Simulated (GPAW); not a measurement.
## As on a B site (antisite) in BAs: the As K absorption edge

Aim: near-edge spectra at the defect, next to it and farther off in As on a B site (antisite) in BAs.

Main program and level: GPAW 26.7.0; X-ray absorption from dipole matrix elements to empty bands, plane-wave PAW PBE.

## Step 1: Starting point

The cell holds 16 atoms: 9 As and 7 B. Cell: a = 6.756 Å, b = 6.756 Å, c = 6.756 Å, α = 60.0°, β = 60.0°, γ = 60.0°. It derives from BAs. As on a B site (antisite), neutral, in a 16-site supercell of BAs.

As a file:

```cif
data_structure
_symmetry_space_group_name_H-M 'P 1'
_symmetry_Int_Tables_number 1
_cell_length_a 6.7557
_cell_length_b 6.7557
_cell_length_c 6.7557
_cell_angle_alpha 60.000
_cell_angle_beta 60.000
_cell_angle_gamma 60.000
_cell_volume 218.02
loop_
_atom_site_label
_atom_site_type_symbol
_atom_site_fract_x
_atom_site_fract_y
_atom_site_fract_z
_atom_site_occupancy
As1 As 0.37500 0.37500 0.37500 1
As2 As 0.37500 0.37500 0.87500 1
As3 As 0.37500 0.87500 0.37500 1
As4 As 0.87500 0.37500 0.37500 1
As5 As 0.37826 0.87416 0.87420 1
As6 As 0.87533 0.37299 0.87431 1
As7 As 0.87317 0.87298 0.38241 1
As8 As 0.87254 0.88403 0.87334 1
As9 As 0.00208 0.00169 0.99799 1
B10 B 0.00000 0.00000 0.50000 1
B11 B 0.00000 0.50000 0.00000 1
B12 B 0.50000 0.00000 0.00000 1
B13 B 0.00000 0.50000 0.50000 1
B14 B 0.50000 0.00000 0.50000 1
B15 B 0.50000 0.50000 0.00000 1
B16 B 0.50000 0.50000 0.50000 1
```

## Step 2: Relaxation

The cell was built by hand, so its atoms are relaxed first: near-edge features follow bond lengths closely.

Contents of relax.py:

```python
import numpy as np
from ase import Atoms
from ase.parallel import parprint, paropen
from gpaw import GPAW, PW, FermiDirac, Mixer, MixerDif, setup_paths
from ase.optimize import BFGS

atoms = Atoms('As9B7',
    cell=[[0, 4.777, 4.777],
     [4.777, 0, 4.777],
     [4.777, 4.777, 0]],
    scaled_positions=[[0.375, 0.375, 0.375],
     [0.375, 0.375, 0.875],
     [0.375, 0.875, 0.375],
     [0.875, 0.375, 0.375],
     [0.3782581, 0.8741617, 0.8742027],
     [0.8753266, 0.3729948, 0.8743056],
     [0.8731704, 0.872976, 0.3824123],
     [0.8725412, 0.8840302, 0.8733411],
     [0.0020817, 0.0016888, 0.9979884],
     [0, 0, 0.5],
     [0, 0.5, 0],
     [0.5, 0, 0],
     [0, 0.5, 0.5],
     [0.5, 0, 0.5],
     [0.5, 0.5, 0],
     [0.5, 0.5, 0.5]],
    pbc=True)
atoms.calc = GPAW(legacy_gpaw=True, mode=PW(400, force_complex_dtype=True), xc='PBE', setups={},
    kpts={'size': (3, 3, 3), 'gamma': True}, occupations=FermiDirac(0.08),
    charge=0, mixer=Mixer(0.1, 5, 50), maxiter=150,
    convergence={'density': 0.0001, 'eigenstates': 1e-6}, txt='relax.txt')
steps = []
opt = BFGS(atoms, logfile='-')
opt.attach(lambda: steps.append([atoms.get_potential_energy(), float(np.linalg.norm(atoms.get_forces(), axis=1).max())]))
done = opt.run(fmax=0.06, steps=35)
out = dict(done=bool(done), steps=steps, frac=atoms.get_scaled_positions().tolist())
import json
with paropen('out.json', 'w') as f:
    json.dump(out, f)
```

Run with:

```sh
OMP_NUM_THREADS=1 mpirun -n 4 gpaw python relax.py
```

Numbers of over 12 decimals in the logs are rounded to 6 here.

Output:

```text
Input parameters:
  convergence: {density: 0.0001,
                eigenstates: 1e-06}
  kpts: {gamma: True,
         size: (3, 3, 3)}
  maxiter: 150
  mixer: {backend: pulay,
          beta: 0.1,
          method: separate,
          nmaxold: 5,
          weight: 50}
  mode: {ecut: 400.0,
         force_complex_dtype: True,
         name: pw}
  occupations: {fixmagmom: False,
                name: fermi-dirac,
[...]
14 B     0.00200   -0.00144   -0.00063
 15 B     0.00490   -0.01103    0.00497
Step     Time          Energy          fmax
BFGS:    0 22:32:21      -80.995266        8.947123
BFGS:    1 22:32:36      -83.717941        3.717003
BFGS:    2 22:32:50      -84.590528        0.968928
BFGS:    3 22:33:01      -84.674790        0.230602
BFGS:    4 22:33:10      -84.681374        0.153806
BFGS:    5 22:33:17      -84.683278        0.091664
BFGS:    6 22:33:23      -84.684245        0.032915
[key lines of the parts left out:]
Converged after 6 iterations.
Dipole moment: (23.575375, 23.453815, 23.603680) |e|*Ang
Free energy:    -84.684245
Fermi level: 10.06857
```

The job ended after 86 s (4 MPI ranks of Arm Neoverse V1, shared host; peak memory 0.27 GiB; 5.7 min of CPU time).

In 6 steps the energy fell by 3679 meV (energies extrapolated to zero smearing) and the largest force to 0.033 eV/Å. Atom 8 (As; the text counts from 1, the script from 0) is among those that moved most, by 0.27 Å.

## Step 3: The field without a hole

A plain self-consistent run shows whether there is a gap, which decides the set-up of the core-hole run.

Contents of scf.py:

```python
import numpy as np
from ase import Atoms
from ase.parallel import parprint, paropen
from gpaw import GPAW, PW, FermiDirac, Mixer, MixerDif, setup_paths
from gpaw.test import gen
setup_paths.insert(0, '.')
gen('As', name='nch1s', xcname='PBE', corehole=(1, 0, 0), write_xml=True)
from gpaw.mpi import world
world.barrier()

atoms = Atoms('As9B7',
    cell=[[0, 4.777, 4.777],
     [4.777, 0, 4.777],
     [4.777, 4.777, 0]],
    scaled_positions=[[0.3755469, 0.3756048, 0.3754614],
     [0.3744991, 0.3764082, 0.8733923],
     [0.3754561, 0.8735122, 0.3755749],
     [0.8733953, 0.3763864, 0.3745304],
     [0.4240111, 0.8587085, 0.8587003],
     [0.8596305, 0.4210604, 0.8594598],
     [0.858669, 0.85876, 0.4242084],
     [0.8595221, 0.8624518, 0.8598559],
     [0.0020838, 0.9992629, 0.0022289],
     [0.0034554, 0.0042389, 0.4964936],
     [0.0023263, 0.4989782, 0.0023549],
     [0.4961145, 0.0042676, 0.0035661],
     [0.0035384, 0.4962988, 0.4965354],
     [0.4963951, 0.0037002, 0.4963932],
     [0.496722, 0.4961807, 0.0034673],
     [0.5000171, 0.500033, 0.5000217]],
    pbc=True)
atoms.calc = calc = GPAW(legacy_gpaw=True, mode=PW(400, force_complex_dtype=True), xc='PBE', setups={8: 'nch1s'},
    kpts={'size': (4, 4, 4), 'gamma': True}, occupations=FermiDirac(0.05),
    charge=0, mixer=Mixer(0.1, 5, 50), maxiter=150,
    convergence={'density': 0.0001, 'eigenstates': 1e-6}, txt='scf.txt')
energy = atoms.get_potential_energy() + calc.get_reference_energy()
ef = calc.get_fermi_level()
out = dict(energy=energy, fermi=ef, forces=atoms.get_forces().tolist())
parprint(f'all-electron energy {energy:.4f} eV, Fermi level {ef:.4f} eV')
ev = np.array([[calc.get_eigenvalues(k, s) for k in range(len(calc.get_ibz_k_points()))] for s in range(calc.get_number_of_spins())])
out['homo'], out['lumo'], out['counts'] = ev[ev < ef].max(), ev[ev > ef].min(), sorted(set((ev < ef).sum((0, 2)).tolist()))
out['filled'] = (ev[:, 0] < ef).sum(1).tolist()
import json
with paropen('out.json', 'w') as f:
    json.dump(out, f)
```

Run with:

```sh
OMP_NUM_THREADS=1 mpirun -n 4 gpaw python scf.py
```

Output:

```text
Input parameters:
  convergence: {density: 0.0001,
                eigenstates: 1e-06}
  kpts: {gamma: True,
         size: (4, 4, 4)}
  maxiter: 150
  mixer: {backend: pulay,
          beta: 0.1,
          method: separate,
          nmaxold: 5,
          weight: 50}
  mode: {ecut: 400.0,
         force_complex_dtype: True,
         name: pw}
  occupations: {fixmagmom: False,
                name: fermi-dirac,
                width: 0.05}
  setups: {8: nch1s}
  xc: PBE

Initialize ...

[... PAW data sets ...]

Reference energy: -558213.190182  # eV

Spin-paired calculation

[... convergence settings ...]
Symmetries present (total): 1
  [... symmetry matrices ...]

64 k-points: 4 x 4 x 4 Monkhorst-Pack grid + [1/8,1/8,1/8]
36 k-points in the irreducible part of the Brillouin zone
       k-points in crystal coordinates                weights
   0:     0.00000000    0.00000000    0.00000000          1/64
   1:     0.00000000    0.00000000    0.25000000          2/64
   2:     0.00000000    0.00000000    0.50000000          1/64
   3:     0.00000000    0.25000000   -0.25000000          2/64
   4:     0.00000000    0.25000000    0.00000000          2/64
   5:     0.00000000    0.25000000    0.25000000          2/64
   6:     0.00000000    0.25000000    0.50000000          2/64
   7:     0.00000000    0.50000000    0.00000000          1/64
   8:     0.00000000    0.50000000    0.25000000          2/64
   9:     0.00000000    0.50000000    0.50000000          1/64
          ...
  35:     0.50000000    0.50000000    0.50000000          1/64

Wave functions: Plane wave expansion
  Cutoff energy: 400.000 eV
  Number of coefficients (min, max): 3839, 3984
  Pulay-stress correction: 0.000000 eV/Ang^3 (de/decut=0.000000)
  Using FFTW library
  Wavefunction extrapolation:
    Improved wavefunction reuse through dual PAW basis

Occupation numbers: Fermi-Dirac:
  width: 0.0500  # eV

Eigensolver
   Davidson(niter=2)

Densities:
  Coarse grid: 32*32*32 grid
  Fine grid: 64*64*64 grid
  Total Charge: 0.000000

Density mixing:
  Method: separate
  Backend: pulay
  Linear mixing parameter: 0.1
  old densities: 5
  Width of damping distribution: 1.1
  Damping of long wavelength oscillations: 50

[... Hamiltonian set-up ...]
Number of atoms: 16
Number of atomic orbitals: 64
Number of bands in calculation: 44
Number of valence electrons: 66
Bands to converge: occupied

... initialized

Initializing position-dependent things.

Density initialized from atomic densities
Creating initial wave functions:
  44 bands from LCAO basis set

                                As
                          As
                           As
                               As
                   As
                        As
                     B
              B          As
                  As
                B  As
        B           B
             B

              B

Atomic positions and initial magnetic moments

Positions:
   0 As     3.587843    3.587567    3.588252    ( 0.0000,  0.0000,  0.0000)
   1 As     5.970297    5.961177    3.587084    ( 0.0000,  0.0000,  0.0000)
   2 As     5.966889    3.587675    5.966322    ( 0.0000,  0.0000,  0.0000)
   3 As     3.587130    5.961341    5.970207    ( 0.0000,  0.0000,  0.0000)
   4 As     8.204062    6.127512    6.127552    ( 0.0000,  0.0000,  0.0000)
   5 As     6.117045    8.212094    6.117860    ( 0.0000,  0.0000,  0.0000)
   6 As     6.128740    6.128305    8.204158    ( 0.0000,  0.0000,  0.0000)
[...]
13 B      2.388946    4.742550    2.388955    ( 0.0000,  0.0000,  0.0000)
  14 B      2.386818    2.389404    4.743096    ( 0.0000,  0.0000,  0.0000)
  15 B      4.777261    4.777185    4.777239    ( 0.0000,  0.0000,  0.0000)

Unit cell:
           periodic     x           y           z      points  spacing
  1. axis:    yes    0.000000    4.777000    4.777000    32     0.1724
  2. axis:    yes    4.777000    0.000000    4.777000    32     0.1724
  3. axis:    yes    4.777000    4.777000    0.000000    32     0.1724

  Lengths:   6.755698   6.755698   6.755698
  Angles:   60.000000  60.000000  60.000000

Effective grid spacing dv^(1/3) = 0.1881

iter:   1   -89.031506
iter:   2   -87.363706   -1.61  -0.75
iter:   3   -84.874122   -0.84  -0.83
iter:   4   -84.689009   -2.42  -1.29
iter:   5   -84.670592   -2.91  -1.41
iter:   6   -84.811599   -2.05  -1.67
iter:   7   -84.669261   -2.11  -1.64
iter:   8   -84.676938   -2.78  -2.08
iter:   9   -84.655195c  -3.43  -2.07
iter:  10   -84.654179c  -4.08  -2.62
iter:  11   -84.654290c  -5.55  -3.38
iter:  12   -84.654188c  -5.91  -3.41
iter:  13   -84.654131c  -6.33c -3.64
iter:  14   -84.654138c  -6.65c -3.77
iter:  15   -84.654134c  -6.82c -3.87
iter:  16   -84.654142c  -7.20c -4.09c

Converged after 16 iterations.

Dipole moment: (23.536458, 23.410446, 23.564855) |e|*Ang

Energy contributions relative to reference atoms: (reference = -558213.190182)

Kinetic:       +230.978235
Potential:     -197.644777
External:        +0.000000
XC:            -117.780620
Entropy (-ST):   -0.038039
Local:           -0.187961
SIC:             +0.000000
--------------------------
Free energy:    -84.673161
Extrapolated:   -84.654142

Showing only first 2 kpts
 Kpt  Band  Eigenvalues  Occupancy
  0    31      8.29895    2.00000
  0    32      8.31293    2.00000
  0    33      9.58769    1.99718
  0    34      9.59774    1.99655

  1    31      7.91700    2.00000
  1    32      8.61880    2.00000
  1    33      9.98331    0.41130
  1    34     10.00039    0.31079

Fermi level: 9.91574

No gap
No difference between direct/indirect transitions

Forces in eV/Ang:
  0 As   -0.05389   -0.06007   -0.05541
  1 As    0.04703    0.06800   -0.04867
  2 As    0.05998   -0.06701    0.06042
  3 As   -0.04692    0.06776    0.04715
  4 As   -0.12579    0.13493    0.13680
  5 As    0.13761   -0.12502    0.13488
  6 As    0.13363    0.13262   -0.12660
[...]
13 B    -0.00099   -0.00758   -0.00159
 14 B     0.00084   -0.00702    0.00320
 15 B     0.00537   -0.01080    0.00556
Scalar-relativistic atomic PBE calculation for As (Arsenic, Z=33)
Core hole in 1s state (1s occupation: 2.0)
600 radial gridpoints.
|------------------------------------------------|
|------------------------------------------------|
[... the atom generator's iteration count ...]

Energy contributions:
-------------------------
Kinetic:    +2302.762658
XC:           -83.595879
Potential:  -4479.359419
-------------------------
Total:      -2260.192640

state      eigenvalue         ekin         rmax
-----------------------------------------------
1s^2.0 :  -430.411635   551.249601        0.030
2s^2.0 :   -54.613586   106.674080        0.170
2p^6.0 :   -47.910665   103.785672        0.136
3s^2.0 :    -6.990179    24.693859        0.522
3p^6.0 :    -4.913004    22.195959        0.521
3d^10.0:    -1.493755    17.032069        0.477
4s^2.0 :    -0.532368     3.019714        1.617
4p^3.0 :    -0.190938     1.759224        1.985
-----------------------------------------------
(units: Bohr and Hartree)

Generating PAW setup
Kinetic energy of the core from tauc = 2318.288972328952
Cutoffs:
rc(s)=2.000
rc(p)=2.000
rc(d)=2.000
rc(vbar)=1.800
rc(comp)=2.000
rc(nct)=2.000

Kinetic energy of the core states: 2291.445558
Charge: 0.0
Core electrons: 28.0
Valence electrons: 5.0
Pseudo-core charge: 1.207321
Shape function alpha=2.500
Pseudo-electron charge 6.663542
state    eigenvalue         norm
--------------------------------
4s(2) :    -0.532368     1.194216
*s    :     0.467632
4p(3) :    -0.190938     1.022597
*p    :     0.809062
*d    :     0.000000
--------------------------------

Diagonalizing with gridspacing h=0.050

state   all-electron     PAW
-------------------------------
4s:      -0.532368    -0.532674
4p:      -0.190938    -0.191179
*d:                    0.035724
*f:                    0.070513
-------------------------------
all-electron energy -558297.8443 eV, Fermi level 9.9157 eV
```

It took 41 s on 4 MPI ranks; peak memory 0.29 GiB; 2.8 min of CPU time.

The mesh shows no gap, so the system is treated as a metal and the core electron is put at the Fermi level (neutral cell).

## Step 4: Cell without a hole, the energy reference

The photon energy needs a difference of total energies, so the cell and mesh of the coming hole run are first run without a hole.

scf.py: that of step 3 with these lines changed.

```diff
@@ -32,3 +32,3 @@
 atoms.calc = calc = GPAW(legacy_gpaw=True, mode=PW(400, force_complex_dtype=True), xc='PBE', setups={8: 'nch1s'},
-    kpts={'size': (4, 4, 4), 'gamma': True}, occupations=FermiDirac(0.05),
+    kpts={'size': (3, 3, 3), 'gamma': True}, occupations=FermiDirac(0.1),
     charge=0, mixer=Mixer(0.1, 5, 50), maxiter=150,
```

Output:

```text
Input parameters:
  convergence: {density: 0.0001,
                eigenstates: 1e-06}
  kpts: {gamma: True,
         size: (3, 3, 3)}
  maxiter: 150
  mixer: {backend: pulay,
          beta: 0.1,
          method: separate,
          nmaxold: 5,
          weight: 50}
  mode: {ecut: 400.0,
         force_complex_dtype: True,
         name: pw}
  occupations: {fixmagmom: False,
                name: fermi-dirac,
[...]
4s(2) :    -0.532368     1.194216
*s    :     0.467632
4p(3) :    -0.190938     1.022597
*p    :     0.809062
*d    :     0.000000
--------------------------------

Diagonalizing with gridspacing h=0.050

state   all-electron     PAW
-------------------------------
4s:      -0.532368    -0.532674
4p:      -0.190938    -0.191179
*d:                    0.035724
*f:                    0.070513
-------------------------------
all-electron energy -558297.8321 eV, Fermi level 10.0476 eV
[key lines of the parts left out:]
Converged after 21 iterations.
Dipole moment: (23.580523, 23.457122, 23.608897) |e|*Ang
Free energy:    -84.709697
Fermi level: 10.04756
```

The job ended after 27 s (4 MPI ranks; peak memory 0.26 GiB).

Reference energy: -558297.832 eV with the cores included.

(Part 1 of 2 ends here.)

[Banner, clock and machine lines of the logs are left out without a mark of their own.]

[Logs are printed without paths, hosts, clocks, repeated set-up lines and the standing remarks that a program may print on its own settings, such as how far it seeks lower states.]

[Hosts, paths, dates, database ids (printed as entryN), source tags and the programs' standing remarks are cut or masked in the printed files.]

[Lists of maxima count a maximum above −3 eV only where it reaches 4 % of the highest in the window and stands out from its surroundings by 2 % of it (1.5 % where it reaches 55 %); shoulders and weaker maxima are passed over, and of the rest the first, up to two pre-edge ones and the few strongest are named.]
